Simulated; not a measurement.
# CsGeBr3 with random displacements of 0.13 Å: spectral function in the small cell's zone

Wanted: the spectral function A(k,E) of CsGeBr3 with random displacements of 0.13 Å along the parent's path. Spin–orbit coupling is left out of the bands unless a step names it.

Calculated with an electronic-structure code; DFT, LDA, plane-wave PAW, default files, scalar-relativistic.

Most raw output is cut from this account.

### Step 1. Set-up

The cell holds 20 atoms: 4 Cs, 12 Br and 4 Ge. Cell: a = 9.754 Å, b = 9.754 Å, c = 9.754 Å, α = 71.1°, β = 71.1°, γ = 108.9°. It derives from CsGeBr3. How the cell was made: thermal; rms displacement (Å): 0.13.

### Step 2. Unfolding onto the small cell

The supercell folds the bands of 4 small cells together. Projecting each state on the small cell's wave vectors undoes that and gives the initial-state part of what angle-resolved photoemission maps, without matrix elements.

File input.yaml:

```yaml
crystal:
  lattice:
    - [0.0, 9.1666660452, 3.3349688208]
    - [7.9385656632, -4.5833330226, 3.3349688208]
    - [7.9385656632, 4.5833330226, -3.3349688208]
  atoms:
    - { symbol: Cs, position: [0.991481428, 0.9922020586, 0.9973663772] }
    - { symbol: Cs, position: [0.0008960008, 0.504193417, 0.4983307185] }
    - { symbol: Cs, position: [0.5095519266, 0.00651254, 0.5014580449] }
    - { symbol: Cs, position: [0.4910705464, 0.4951209329, 0.0006172546] }
    - { symbol: Br, position: [0.259495959, 0.4966933221, 0.7384578513] }
    - { symbol: Br, position: [0.2548479074, 0.9853839633, 0.242292137] }
    - { symbol: Br, position: [0.7620026881, 0.4960812646, 0.2406469398] }
    - { symbol: Br, position: [0.7677797513, 0.0071485908, 0.7207310981] }
    - { symbol: Br, position: [0.4920911939, 0.268383313, 0.7303891904] }
    - { symbol: Br, position: [0.5155686481, 0.7739049098, 0.2356810243] }
    - { symbol: Br, position: [0.9966738499, 0.2722524569, 0.2254968052] }
    - { symbol: Br, position: [0.0174618477, 0.7775989599, 0.7207372502] }
    - { symbol: Br, position: [0.2731180509, 0.2717237858, 0.4916106937] }
    - { symbol: Br, position: [0.2579121709, 0.7621389676, 0.9970331248] }
    - { symbol: Br, position: [0.7661519233, 0.2656463678, 0.0032027871] }
    - { symbol: Br, position: [0.7580223362, 0.7619621582, 0.5105338878] }
    - { symbol: Ge, position: [0.4663530134, 0.4703592603, 0.5353690503] }
    - { symbol: Ge, position: [0.4722573955, 0.9775175484, 0.0273561268] }
    - { symbol: Ge, position: [0.9555328371, 0.4762733299, 0.0293038682] }
    - { symbol: Ge, position: [0.9734534403, 0.9694064968, 0.5265798577] }
kpoints:
  mp_grid: { grid: [4, 4, 4] }
scf:
  occupations: { method: fermi_dirac, width: 0.02 }
  n_extra_bands: 35
hamiltonian:
  xc: lda
  pseudopotentials: { kind: paw }
output:
  forces: true
  stress: true
  dos:
    projected:
      site_lists:
        Cs: [0, 1, 2, 3]
        Br: [4, 5, 6, 7, 8, 9, 10, 11, 12, 13, 14, 15]
        Ge: [16, 17, 18, 19]
    de: 0.05
    e_range: [-30, 12]
    method: { smearing: { sigma: 0.1, scheme: gaussian } }
  eigenstates:
    kpoints:
      - [0.0, 0.0, 0.0]
      - [0.03571429, 0.03571429, -0.03571429]
      - [0.07142857, 0.07142857, -0.07142857]
      - [0.10714286, 0.10714286, -0.10714286]
      - [0.14285714, 0.14285714, -0.14285714]
      - [0.17857143, 0.17857143, -0.17857143]
      # [... 40 more points ...]
      - [0.018538, 0.0, 0.018538]
      - [0.009269, 0.0, 0.009269]
    e_range: [-9.0, 7.0]
    unfold: { supercell_matrix: [[1, 1, -1], [1, -1, 1], [1, -1, -1]] }
```

On the command line:

```
dft run input.yaml --threads 4 --pin off --max-ram 10240MiB --backend cpu --events-out ev --progress --plain --runs-dir out
```

Wall time 3.2 min (4 threads of Intel Xeon at 2.60GHz (Ice Lake), shared host); peak memory 4.7 GiB.

This step gave:

```
free energy                                    : -71230.0024 eV
Fermi energy                                   : 4.388 eV
symmetry operations                            : 1
pressure                                       : -1.014 GPa
gap on the k-mesh                              : 1.233 eV
zero of energy                                 : valence-band maximum
share of occupied states in no projected shell : 0.0036 of the occupied states in the window
```

A(k,E), total over k along the path and E. Zero: valence-band maximum.

Ten even steps from '_' (0.03 eV⁻¹) to '@' (5.37 eV⁻¹), each cell a mean:
```
********----==::......--****++====++++++******++==++##******
::::----====++**####**++====**##%%**++==::::==******++======
**##%%##--::::::::::::::..::++====++####******##++--..______
++==--++--________________::______..----++++----==..________
::::....==--____________::..______::..::::::::....--..______
__________--==________::::..::::::________________..--::::::
____________::**++++++==::..__________________________::----
________________::::..______________________________________
________________....________________________________________
______________::....::..____________________________________
__________....__________::..________________________..::....
______..::::..::----::......::::::::..________..::::........
@@@@@@@@####**++++++++******++++==**##@@@@@@%%##++++==------
++++++++==----------------==**%%%%%%##**++++**####**######%%
____....--++%%%%%%%%%%%%##++==------::..____..::======++====
::::::--++++::........::----::..____..::::::::....::::::::::
======--..________________::--==================--::::::::::
....________________________________..........______________
____________________________________________________________
____________________________________________________________
..______________________________________....________________
::----::......________......::----------::::------..........
```
Columns: k along the path (Å⁻¹) from 0 to 3.08 (not evenly spaced); rows upwards: E (eV) from -8.08 to 5.62.

Peaks of A(k,E) at the labelled points: for each region the eleven nearest the zero at most, each over 6 % of that point's highest, and the highest may be left out; weight and spread sum the levels within three half widths or 0.3 eV, so near peaks share levels. Peaks of the spectral function, the first 40 of 79 rows:

| point | weight on | E (eV) | A (1/eV) | weight near the peak | rms spread of levels (eV) |
| --- | --- | --- | --- | --- | --- |
| Γ | total | -7.52 | 3.247 | 0.966 | 0 |
| Γ | total | -4.92 | 5.523 | 1.917 | 0.052 |
| Γ | total | -4.16 | 3.17 | 0.937 | 0 |
| Γ | total | -2.56 | 6.611 | 3.869 | 0.133 |
| Γ | total | -2.28 | 8.663 | 4.828 | 0.14 |
| Γ | total | 2.62 | 3.253 | 0.981 | 0 |
| Γ | total | 3.6 | 6.605 | 1.969 | 0.005 |
| Γ | total | 3.96 | 4.139 | 1.748 | 0.114 |
| Γ | total | 4.2 | 4.382 | 2.614 | 0.153 |
| Γ | total | 4.3 | 4.326 | 1.867 | 0.103 |
| Γ | total | 5.54 | 7.674 | 2.78 | 0.053 |
| T | total | -3.6 | 7.16 | 2.911 | 0.083 |
| T | total | -3.12 | 4.958 | 2.292 | 0.135 |
| T | total | -1.9 | 8.583 | 2.819 | 0.032 |
| T | total | 0 | 3.149 | 0.96 | 0 |
| T | total | 1.24 | 4.063 | 2.874 | 0.118 |
| T | total | 1.48 | 5.94 | 2.874 | 0.118 |
| T | total | 4.2 | 2.378 | 0.997 | 0.098 |
| T | total | 4.88 | 6.224 | 2.901 | 0.102 |
| H_2 | total | -3.6 | 7.078 | 2.911 | 0.084 |
| H_2 | total | -3.12 | 4.959 | 2.295 | 0.135 |
| H_2 | total | -1.9 | 8.533 | 2.819 | 0.032 |
| H_2 | total | -0.02 | 3.134 | 0.96 | 0 |
| H_2 | total | 1.26 | 4.058 | 2.873 | 0.118 |
| H_2 | total | 1.48 | 6.05 | 2.873 | 0.118 |
| H_2 | total | 4.2 | 2.408 | 0.995 | 0.097 |
| H_2 | total | 4.9 | 6.186 | 2.967 | 0.114 |
| H_0 | total | -3.6 | 7.063 | 2.911 | 0.084 |
| H_0 | total | -3.12 | 4.956 | 2.298 | 0.135 |
| H_0 | total | -1.9 | 8.529 | 2.818 | 0.032 |
| H_0 | total | -0.02 | 3.131 | 0.96 | 0 |
| H_0 | total | 1.26 | 4.06 | 2.874 | 0.121 |
| H_0 | total | 1.48 | 5.763 | 2.874 | 0.121 |
| H_0 | total | 4.2 | 2.386 | 0.996 | 0.097 |
| H_0 | total | 4.9 | 6.204 | 2.966 | 0.114 |
| L | total | -4.72 | 3.823 | 1.963 | 0.11 |
| L | total | -3.42 | 2.549 | 1.081 | 0.106 |
| L | total | -2.56 | 7.581 | 4.174 | 0.124 |
| L | total | -2.46 | 7.198 | 3.901 | 0.106 |
| L | total | -1.7 | 1.549 | 0.677 | 0.123 |

Edge weights, by row:

| state (among the solved points) | E (eV) | k1 | k2 | k3 | weight |
| --- | --- | --- | --- | --- | --- |
| valence top | 0 | 0.5 | 0.5 | 0.5 | 0.96 |
| valence top | 0 | 0 | 0.5 | 0 | 0.019 |
| valence top | 0 | 0.5 | 0 | 0 | 0.011 |
| conduction bottom | 1.233 | 0.5 | 0.5 | 0.5 | 0.966 |
| conduction bottom | 1.233 | 0 | 0.5 | 0 | 0.016 |

The DOS has structure finer than the step of the table below, so its rows give means over 2 eV, whole bins alone (the curve runs from -26.9 to 5.69 eV). Peaks (eV: height): total -24.8: 136, -14.8: 35.4, -8.3: 112, -2.4: 42.6; Br 4p -4.8: 12.5, -3.5: 18.6, -2.4: 41.4; Cs 5p -8.3: 100; Ge 4s -15.5: 1.90, -8.3: 5.82, -8.0: 4.92, -1.0: 1.62; Ge 4p -4.8: 5.08, 2.2: 7.15, 3.3: 5.28, 4.1: 5.15.

* holds the states left over by the projection beside any projected weight of its own. DOS against E, zero at the valence-band maximum; means over each step; 7 of 10 lines; values in states/eV/cell:

| E (eV) | total | Br 4p | Cs 5p | Ge 4s | Ge 4p | Br 4s | Cs 6p* |
| --- | --- | --- | --- | --- | --- | --- | --- |
| -24 | 15.7 | 0.00603 | 0 | 3.1e-5 | 6.6e-4 | 0.00534 | 0 |
| -22 | 4.00 | 0.00813 | 0 | 6.2e-5 | 0.00536 | 4.0e-4 | 0 |
| -20 | 0 | 0 | 0 | 0 | 0 | 0 | 0 |
| -18 | 0 | 0 | 0 | 0 | 0 | 0 | 0 |
| -16 | 5.62 | 0.0453 | 0.00484 | 0.320 | 0.338 | 4.73 | 0 |
| -14 | 6.38 | 0.00638 | 0.00310 | 0.0186 | 0.420 | 5.86 | 0 |
| -12 | 0 | 0 | 0 | 0 | 0 | 0 | 0 |
| -10 | 0.0493 | 0.0179 | 2.0e-4 | 0.0277 | 2.8e-4 | 0.00303 | 1.8e-4 |
| -8 | 16.0 | 1.36 | 11.8 | 2.32 | 0.0580 | 0.379 | 0.0215 |
| -6 | 0.146 | 0.101 | 0 | 2.1e-4 | 0.0418 | 0.00131 | 0.00161 |
| -4 | 15.5 | 12.3 | 0 | 0.168 | 2.27 | 0.200 | 0.224 |
| -2 | 19.5 | 17.9 | 0 | 0.622 | 0.553 | 0.0486 | 0.227 |
| 0 | 0.935 | 0.496 | 0 | 0.248 | 0.164 | 0.0116 | 0.0138 |
| 2 | 5.13 | 0.968 | 0 | 0.111 | 3.25 | 0.344 | 0.308 |
| 4 | 16.2 | 1.89 | 0 | 0.0992 | 3.65 | 0.328 | 7.92 |

Simulated valence spectra by photon energy, shown to 13 eV, since a deeper line would dwarf them at some energies; the 100 % can be that line's tail at the edge; this run's widths, added to any smearing of the DOS itself: Gaussian 0.3 eV, Lorentzian 0.2 eV plus 0.08 an eV of depth. Intensity against binding energy, zero at the valence-band maximum; values in % of the maximum within 13 eV:

| binding energy (eV) | 21.2 eV | 40.8 eV | 150 eV | 1486.7 eV | 5950 eV |
| --- | --- | --- | --- | --- | --- |
| -1.0 | 1.33 | 1.48 | 3.27 | 1.71 | 1.20 |
| -0.5 | 1.81 | 1.98 | 3.88 | 2.26 | 1.58 |
| 0.0 | 2.89 | 3.16 | 5.32 | 3.59 | 2.54 |
| 0.5 | 6.81 | 7.62 | 11.0 | 8.86 | 6.52 |
| 1.0 | 14.6 | 16.2 | 21.3 | 18.7 | 13.6 |
| 1.5 | 25.5 | 26.8 | 31.7 | 29.2 | 19.9 |
| 2.0 | 68.5 | 68.2 | 70.6 | 69.7 | 43.0 |
| 2.5 | 98.8 | 97.5 | 98.8 | 98.8 | 60.0 |
| 3.0 | 75.7 | 75.0 | 77.2 | 76.3 | 46.7 |
| 3.5 | 55.5 | 55.7 | 59.8 | 57.9 | 36.3 |
| 4.0 | 37.0 | 37.6 | 42.2 | 39.8 | 25.4 |
| 4.5 | 31.2 | 32.0 | 36.5 | 34.0 | 21.6 |
| 5.0 | 20.3 | 21.1 | 24.8 | 22.3 | 14.5 |
| 5.5 | 8.29 | 9.06 | 12.0 | 9.59 | 7.17 |
| 6.0 | 6.07 | 7.09 | 9.64 | 7.37 | 6.43 |
| 6.5 | 6.81 | 8.35 | 10.4 | 8.43 | 8.20 |
| 7.0 | 10.5 | 13.2 | 14.1 | 12.9 | 13.5 |
| 7.5 | 22.6 | 28.7 | 25.9 | 27.5 | 29.9 |
| 8.0 | 60.3 | 76.1 | 57.9 | 69.6 | 77.1 |
| 8.5 | 70.5 | 88.6 | 66.0 | 80.3 | 89.0 |
| 9.0 | 27.8 | 35.5 | 31.5 | 33.8 | 37.0 |
| 9.5 | 11.4 | 14.8 | 16.7 | 14.7 | 15.9 |
| 10.0 | 6.02 | 7.94 | 12.2 | 8.54 | 9.09 |
| 10.5 | 3.72 | 5.11 | 10.7 | 6.14 | 6.47 |
| 11.0 | 2.54 | 3.72 | 10.5 | 5.15 | 5.43 |
| 11.5 | - | 2.99 | 10.9 | 4.88 | 5.21 |
| 12.0 | - | 2.63 | 11.9 | 5.16 | 5.64 |
| 12.5 | - | 2.55 | 13.7 | 6.04 | 6.83 |

Maxima picked by a test of local sharpness, so broad peaks and shoulders can be missing; peaks within 0.45 eV of a curve's cut are left out. Valence peaks, by row:

| photon energy (eV) | binding energy (eV) | height (% of the maximum within 13 eV) | main shell | its share (%) |
| --- | --- | --- | --- | --- |
| 21.2 | 8.283 | 79.7 | Cs 5p | 92.36 |
| 21.2 | 2.433 | 100 | Br 4p | 99.1 |
| 40.8 | 24.88 | 32.86 | Ge 3d | 98.95 |
| 40.8 | 14.98 | 11.3 | Br 4s | 80.58 |
| 40.8 | 8.283 | 100 | Cs 5p | 89.82 |
| 40.8 | 2.433 | 98.72 | Br 4p | 98.25 |
| 150 | 24.88 | 948 | Ge 3d | 99.83 |
| 150 | 14.98 | 69.4 | Br 4s | 78.25 |
| 150 | 8.283 | 72.88 | Cs 5p | 67.59 |
| 150 | 2.433 | 100 | Br 4p | 94.46 |
| 1487 | 24.88 | 88.3 | Ge 3d | 98.33 |
| 1487 | 21.78 | 23.51 | Cs 5s | 54.46 |
| 1487 | 14.98 | 47.08 | Br 4s | 92.09 |
| 1487 | 8.283 | 90.09 | Cs 5p | 81.26 |
| 1487 | 2.433 | 100 | Br 4p | 97.12 |
| 5950 | 24.78 | 12.2 | Ge 3d | 80.91 |
| 5950 | 21.53 | 23.84 | Cs 5s | 91.71 |
| 5950 | 14.98 | 60.84 | Br 4s | 95.65 |
| 5950 | 8.283 | 100 | Cs 5p | 82.88 |
| 5950 | 2.433 | 60.73 | Br 4p | 95.39 |

Shapes are the site's partial DOS without matrix elements, which overweights lines from ligand s bands. The intensity by emission energy less the core level's binding energy, zero at the valence-band maximum; read off at these points; 7 of 10 lines; values in % of the unpolarised maximum:

| emission energy less the core level's binding energy (eV) | Br K-beta valence | Br K-beta valence, E along x | Br K-beta valence, E along y | Br K-beta valence, E along z | Br L3-N1 | Ge K-beta valence | Ge K-beta valence, E along x |
| --- | --- | --- | --- | --- | --- | --- | --- |
| -26.0 | 0.528 | 0.530 | 0.529 | 0.525 | 1.26 | 1.00 | 1.02 |
| -24.0 | 0.640 | 0.643 | 0.643 | 0.635 | 1.87 | 1.39 | 1.43 |
| -22.0 | 0.787 | 0.790 | 0.790 | 0.779 | 3.02 | 2.10 | 2.17 |
| -20.0 | 0.981 | 0.988 | 0.987 | 0.969 | 5.82 | 3.40 | 3.51 |
| -18.0 | 1.29 | 1.30 | 1.30 | 1.26 | 15.3 | 7.22 | 7.43 |
| -16.0 | 1.80 | 1.84 | 1.83 | 1.74 | 67.2 | 20.9 | 21.9 |
| -14.0 | 2.51 | 2.55 | 2.54 | 2.44 | 65.5 | 21.4 | 23.8 |
| -12.0 | 3.90 | 3.96 | 3.96 | 3.78 | 15.0 | 9.29 | 9.98 |
| -10.0 | 7.55 | 7.75 | 7.74 | 7.16 | 6.92 | 8.68 | 8.88 |
| -8.0 | 14.5 | 14.9 | 14.8 | 13.7 | 7.27 | 15.3 | 15.5 |
| -6.0 | 28.5 | 28.6 | 28.5 | 28.5 | 3.04 | 44.0 | 47.0 |
| -4.0 | 76.1 | 75.7 | 76.2 | 76.5 | 3.93 | 98.3 | 98.1 |
| -2.7 | 99.9 | 99.6 | 99.7 | 101 | 2.68 | 65.6 | 56.0 |
| -2.0 | 88.5 | 88.0 | 87.7 | 89.8 | 2.06 | 53.9 | 39.2 |
| 0.0 | 29.1 | 28.1 | 27.9 | 31.2 | 1.04 | 23.7 | 14.5 |

Window up to 5.7 eV. Shell moments, by row:

| element | shell | occupied states an atom | centre of occupied part (eV) | rms width of occupied part (eV) | centre up to the window's top (eV) | rms width up to the window's top (eV) |
| --- | --- | --- | --- | --- | --- | --- |
| Br | 4s | 1.874 | -14.54 | 2.14 | -13.51 | 4.624 |
| Br | 4p | 5.386 | -3.177 | 1.558 | -2.562 | 2.478 |
| Cs | 5s | 1.991 | -21.55 | 0.08641 | -21.55 | 0.08641 |
| Cs | 6s | 0.2904 | -8.406 | 5.952 | 2.044 | 5.413 |
| Cs | 5p | 5.903 | -8.309 | 0.2006 | -8.309 | 0.2006 |
| Cs | 6p* | 0.2439 | -3.219 | 1.428 | 4.66 | 1.529 |
| Ge | 4s | 1.864 | -7.123 | 3.948 | -6.543 | 4.513 |
| Ge | 4p | 1.925 | -5.972 | 4.713 | 0.1531 | 5.274 |
| Ge | 3d | 9.999 | -24.88 | 0.4503 | -24.87 | 0.5113 |

The broadened DOS, unweighted empty DOS by E, zero at the valence-band maximum; read off at these points:

E (eV), broadened DOS, unweighted empty DOS (states/eV/cell) and a bar:
```
    -0.96        0.0 
    -0.76        0.0 
    -0.56        0.0 
    -0.36        0.0 
    -0.16        0.0 
     0.04        0.0 
     0.24        0.0 
     0.44        0.0 
     0.74        0.0 
     0.94        0.1 
     1.14        0.4 
     1.34        1.3 ##
     1.54        2.8 ###
     1.74        4.8 #####
     1.94        7.1 ########
     2.14        8.8 ##########
     2.24        9.0 ##########
     2.34        8.7 ##########
     2.54        7.2 ########
     2.74        5.8 #######
     2.94        5.8 #######
     3.14        7.1 ########
     3.34        8.4 ##########
     3.64        9.5 ###########
     3.84       12.0 ##############
     4.04       16.0 ##################
     4.24       20.0 #######################
     4.44       23.1 ##########################
     4.64       25.1 #############################
     4.84       26.4 ##############################
     5.04       25.9 #############################
```

The spectra weight each projected shell by its atomic cross section (Dirac–Hartree–Slater) and angular factor, for unpolarised light with the analyser at 60° from the beam. Broadening, on top of any smearing of the DOS itself: a Gaussian of 0.3 eV and a Lorentzian of 0.2 eV plus 0.08 times the binding energy (full widths), Fermi edge at 300 K. Curves are cut 10 eV under the photon energy, above any shell that the free atom's threshold puts out of reach, or at the lower edge of the window: 11.2 eV at 21.2 eV, 26.9 eV at 40.8 eV, 26.9 eV at 150 eV, 26.9 eV at 1486.7 eV and 26.9 eV at 5950 eV. A star in tables and legends marks shells that hold the states left over by the projection (0.4 % of the filled ones), a stand-in for orbitals that the files don't project on. Dipole terms alone, which is rough above 3 keV; no background, satellites or final-state effects.

Share of each shell in the spectrum's area (%), by photon energy:

| shell | 21.2 eV | 40.8 eV | 150 eV | 1486.7 eV | 5950 eV |
| --- | --- | --- | --- | --- | --- |
| Br 4s | 0.0 | 4.7 | 4.0 | 14.3 | 28.4 |
| Br 4p | 67.0 | 44.3 | 6.2 | 28.3 | 24.9 |
| Cs 5s | 0.0 | 1.1 | 1.2 | 4.9 | 11.8 |
| Cs 5p | 31.5 | 25.9 | 2.0 | 13.5 | 22.6 |
| Ge 4s | 0.0 | 2.0 | 0.8 | 2.8 | 5.3 |
| Ge 4p | 1.5 | 1.6 | 0.4 | 1.4 | 1.1 |
| Ge 3d | 0.0 | 20.3 | 85.3 | 34.7 | 5.9 |

Cross sections used, in Mb an electron:

| shell | 21.2 eV | 40.8 eV | 150 eV | 1486.7 eV | 5950 eV |
| --- | --- | --- | --- | --- | --- |
| Br 4s | - | 0.062 | 0.046 | 0.0013 | 7.8e-5 |
| Br 4p | 3.2 | 0.20 | 0.026 | 8.7e-4 | 2.4e-5 |
| Cs 5s | - | 0.043 | 0.039 | 0.0013 | 9.3e-5 |
| Cs 5p | 4.1 | 0.33 | 0.024 | 0.0011 | 6.0e-5 |
| Ge 4s | 0.0022 | 0.078 | 0.028 | 7.4e-4 | 4.3e-5 |
| Ge 4p | 0.73 | 0.064 | 0.012 | 3.6e-4 | 8.9e-6 |
| Ge 3d | - | 0.17 | 0.63 | 0.0019 | 1.0e-5 |

(Continued in part 2 of 2.)

[Logs are printed without paths, hosts, clocks, repeated set-up lines and the standing remarks that a program may print on its own settings, such as how far it seeks lower states.]

[Hosts, paths, dates, database ids (printed as entryN), source tags and the programs' standing remarks are cut or masked in the printed files.]

[Maps of the electrostatic potential energy from the program leave out the sawtooth potential of an applied field or a dipole correction, so their vacuum need not be flat; work functions include it.]
